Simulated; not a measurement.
# Second-order optical response of TePtS (model structure)

Aim: the second-order susceptibility of TePtS (model structure), which has no centre of inversion. The structure is a model built here, which may or may not match a known phase.

Program: an electronic-structure code. Level of theory: DFT, PBE, plane-wave PAW, default files, scalar-relativistic, independent-particle optical response without local fields. Results are calculated unless marked as measured.

Most raw output is cut from this account.

**1. Set-up**

The cell holds 3 atoms: 1 Pt, 1 Te and 1 S. Its edges and angles: a = 3.774 Å, b = 3.774 Å, c = 28.936 Å, α = 90.0°, β = 90.0°, γ = 120.0°. All Se replaced by S in a single layer of TePtSe. Vacuum lies along c. The height across the vacuum is the one that the program set for its solve, not the one typed.

**2. Relaxation**

Spectra hang on bond lengths, so the cell is first brought to its minimum.

This step: DFT, PBE, plane-wave PAW, default files, scalar-relativistic, relaxation.

File input.yaml:

```yaml
crystal:
  lattice:
    - [3.77377525, 0.0, 0.0]
    - [-1.88688762, 3.26818523, 0.0]
    - [0.0, 0.0, 18.65900517]
  atoms:
    - { symbol: Pt, position: [0.33333333, 0.66666667, 0.50311653] }
    - { symbol: Te, position: [0.0, 0.0, 0.4311888] }
    - { symbol: S, position: [0.66666667, 0.33333333, 0.5688112] }
  periodic: [true, true, false]
kpoints:
  mp_grid: { grid: [8, 8, 1] }
scf:
  occupations: { method: fermi_dirac, width: 0.05 }
hamiltonian:
  xc: pbe
  pseudopotentials: { kind: paw }
output:
  forces: true
  stress: true
relax:
  f_tol: 0.02
  max_steps: 50
  cell: {}
```

Command:

```sh
> dft run input.yaml --threads 4 --pin off --max-ram 8192MiB --backend cpu --events-out ev --progress --plain --runs-dir out
```

The job ended after 7.9 s (4 threads of AMD EPYC 9R45, shared host; peak memory 0.69 GiB; 29 s of CPU time).

With the open boundary the program solves in a cell lengthened to 28.9 Å along the normal; volumes below are of that cell.

Step by step:

| step | energy less that of the first step (eV) | largest force component (eV/Å) | volume (Å³) |
| --- | --- | --- | --- |
| 1 | 0.0000 | 1.2612 | 356.88 |
| 2 | 0.0201 | 1.2155 | 364.60 |
| 3 | -0.0753 | 0.2746 | 364.52 |
| 4 | -0.0779 | 0.0448 | 363.17 |
| 5 | -0.0781 | 0.0134 | 363.43 |
| 6 | -0.0781 | 0.0024 | 363.64 |
| 7* | -0.0784 | 0.0023 | 363.64 |

Relaxation steps marked * repeat the geometry before them on a plane-wave basis chosen anew for their cell, so energy and pressure can jump there. Relaxation step 2 was tried and not accepted.

Forces are held to the 6 operations that the run works with; a distortion that breaks them can't arise in this run.

| cell as run | before | after | change |
| --- | --- | --- | --- |
| a (Å) | 3.774 | 3.809 | +0.9 % |
| b (Å) | 3.774 | 3.809 | +0.9 % |

The atoms that moved most (Å, along periodic axes as changes of fractional coordinates times the final cell, across vacuum about the mean position):

| atom | dx | dy | dz | length |
| --- | --- | --- | --- | --- |
| Te2 | 0.000 | 0.000 | -0.050 | 0.050 |
| Pt1 | 0.000 | 0.000 | 0.044 | 0.044 |
| S3 | 0.000 | 0.000 | 0.006 | 0.006 |

The relaxed structure:

```xyz
3
Lattice="3.8093 0.0000 0.0000 -1.9047 3.2990 0.0000 0.0000 0.0000 28.9358" Properties=species:S:1:pos:R:3
Pt    0.0000    2.1993    9.4319
Te    0.0000    0.0000    7.9951
S     1.9047    1.0997   10.6196
```

The relaxation ends with a largest force component of 0.0023 eV/Å.

**3. Ground state and bands**

The self-consistent density comes first; it also tells whether there is a gap, which decides the occupations and the need for a Drude term.

This step: DFT, PBE, plane-wave PAW, default files, scalar-relativistic, ground state.

File input.yaml:

```yaml
crystal:
  lattice:
    - [3.8093422439, -2.9e-09, 0.0]
    - [-1.9046711194, 3.2989871564, 0.0]
    - [0.0, 0.0, 28.9357941462]
  atoms:
    - { symbol: Pt, position: [0.3333333333, 0.6666666667, 0.3259597467] }
    - { symbol: Te, position: [0.0, 0.0, 0.276305761] }
    - { symbol: S, position: [0.6666666667, 0.3333333333, 0.367006632] }
  periodic: [true, true, false]
kpoints:
  mp_grid: { grid: [8, 8, 1] }
  band_path:
    path:
      - [0.0, 0.0, 0.0]
      - [0.5, 0.0, 0.0]
      - [0.33333333, 0.33333333, 0.0]
      - [0.0, 0.0, 0.0]
    npoints: 20
scf:
  occupations: { method: fermi_dirac, width: 0.05 }
  n_extra_bands: 7
hamiltonian:
  xc: pbe
  pseudopotentials: { kind: paw }
output:
  forces: true
  stress: true
  populations: true
  write_bands: true
  write_density: true
  write_potential: true
  elf: true
  volumetric_format: npy
```

Run time: 4.2 s. Hardware: 4 threads; peak memory 0.85 GiB; 16 s of CPU time.

Read-outs, printed or worked out from the files:

| Property | Result |
| --- | --- |
| free energy | -20405.8624 eV |
| Fermi energy | -5.020 eV |
| gap by band count | 0.9863 eV |
| electrons | 40 |
| symmetry operations | 6 |
| gap on the path | 0.8874 eV |
| least direct gap on the path | 1.230 eV |

There is a gap, 0.89 eV on the path.

**4. Spectrum**

With the density converged, the vertical transitions are summed over the zone.

This step: DFT, PBE, plane-wave PAW, default files, scalar-relativistic, independent-particle optical response without local fields.

input.yaml, the sections that differ from step 3:

```yaml
kpoints:
  mp_grid: { grid: [8, 8, 1] }
scf:
  occupations: { method: fixed }
output:
  optics:
    e_range: [0, 10]
    de: 0.05
    sigma: 0.1
    nscf_kmesh: { grid: [15, 15, 1] }
    bands: { spectra_wanted_up_to: 10 }
# crystal, hamiltonian: as in step 3
```

Wall time 21 s (4 threads); peak memory 1.4 GiB.

Numbers from this step:

* static polarisability along x: 9.840 Å
* onset (0.5 % absorbance, or the direct gap if higher): 1.259 eV
* strongest absorbance peak: 5.847 eV
* peak absorbance: 17.71 %
* least direct gap on the mesh: 1.259 eV
* bands summed: 51
* spectra valid up to: 14.51 eV
* program's estimate of the k-sum error in Im epsilon: 0.12 %
* electrons in the f-sum: 19.42

Table of absorbance of the free sheet, E ∥ x or y by photon energy; read off at these points:

| photon energy (eV) | absorbance of the free sheet, E ∥ x or y (%) |
| --- | --- |
| 0.750 | 0 |
| 1.000 | 0.0101 |
| 1.250 | 8.42 |
| 1.500 | 14.0 |
| 1.750 | 12.8 |
| 2.000 | 11.9 |
| 2.250 | 10.1 |
| 2.500 | 11.5 |
| 2.750 | 15.6 |
| 3.000 | 14.0 |
| 3.250 | 8.53 |
| 3.500 | 6.88 |
| 3.700 | 9.35 |
| 3.750 | 9.16 |
| 4.000 | 5.78 |
| 4.250 | 6.71 |
| 4.500 | 6.61 |
| 4.750 | 8.12 |
| 5.000 | 4.62 |
| 5.250 | 11.7 |
| 5.500 | 14.5 |
| 5.750 | 16.5 |
| 5.850 | 17.7 |
| 6.000 | 14.2 |
| 6.250 | 12.8 |
| 6.500 | 13.5 |
| 6.600 | 14.4 |
| 6.750 | 11.7 |
| 7.000 | 7.52 |
| 7.250 | 6.30 |
| 7.500 | 5.69 |
| 7.750 | 5.84 |
| 8.000 | 5.16 |
| 8.250 | 5.98 |
| 8.500 | 5.40 |
| 8.750 | 7.08 |
| 9.000 | 7.88 |
| 9.250 | 7.57 |
| 9.500 | 7.64 |
| 9.750 | 7.49 |
| 10.000 | 8.07 |

**5. Second-order susceptibility**

The static χ(2) follows from first-order wave functions by the 2n+1 theorem, local fields included.

This step: DFT, PBE, plane-wave PAW, default files, scalar-relativistic, static second-order response by perturbation theory.

Edit input.yaml of step 4 so:

```diff
@@ -17,8 +17,3 @@
   pseudopotentials: { kind: paw }
-output:
-  optics:
-    e_range: [0, 10]
-    de: 0.05
-    sigma: 0.1
-    nscf_kmesh: { grid: [15, 15, 1] }
-    bands: { spectra_wanted_up_to: 10 }
+dielectric:
+  raman: true
```

The job ended after 4.6 min (4 threads; peak memory 2.5 GiB).

Read-outs, printed or worked out from the files:

```
largest chi(2) component at low energy : 238.3 nm pm/V
```

Static second-order susceptibility; symmetry ties some of these components together, cell value times cell height. Chi2, by row:

| component | χ(2) (nm·pm/V) |
| --- | --- |
| xxy | -238.3 |
| xxz | 27.32 |
| yyy | 238.3 |
| yyz | 27.32 |

**6. Results**

* gap on the path: 0.887 eV
* least direct gap on the path: 1.23 eV
* static polarisability along x: 9.84 Å
* onset (0.5 % absorbance, or the direct gap if higher): 1.26 eV
* strongest absorbance peak: 5.85 eV
* peak absorbance: 17.7 %
* largest chi(2) component at low energy (second-order susceptibility): 238 nm pm/V

The largest component at low energy is 238 nm pm/V. In the base spectrum excitons and phonon-assisted transitions are missing, and so are local fields; PBE gaps are as a rule too small, which pulls the onset down and the polarisability up. In the base run ε includes the program's bounded estimate of what the bands above those summed add. Spin-orbit coupling is left out although heavy atoms are present. In the base run the cell is 28.9 Å high, and the in-plane polarisability is (ε − 1) times that height over 4π; a run in another cell uses its own height.

[Logs are printed without paths, hosts, clocks, repeated set-up lines and the standing remarks that a program may print on its own settings, such as how far it seeks lower states.]

[Hosts, paths, dates, database ids (printed as entryN), source tags and the programs' standing remarks are cut or masked in the printed files.]
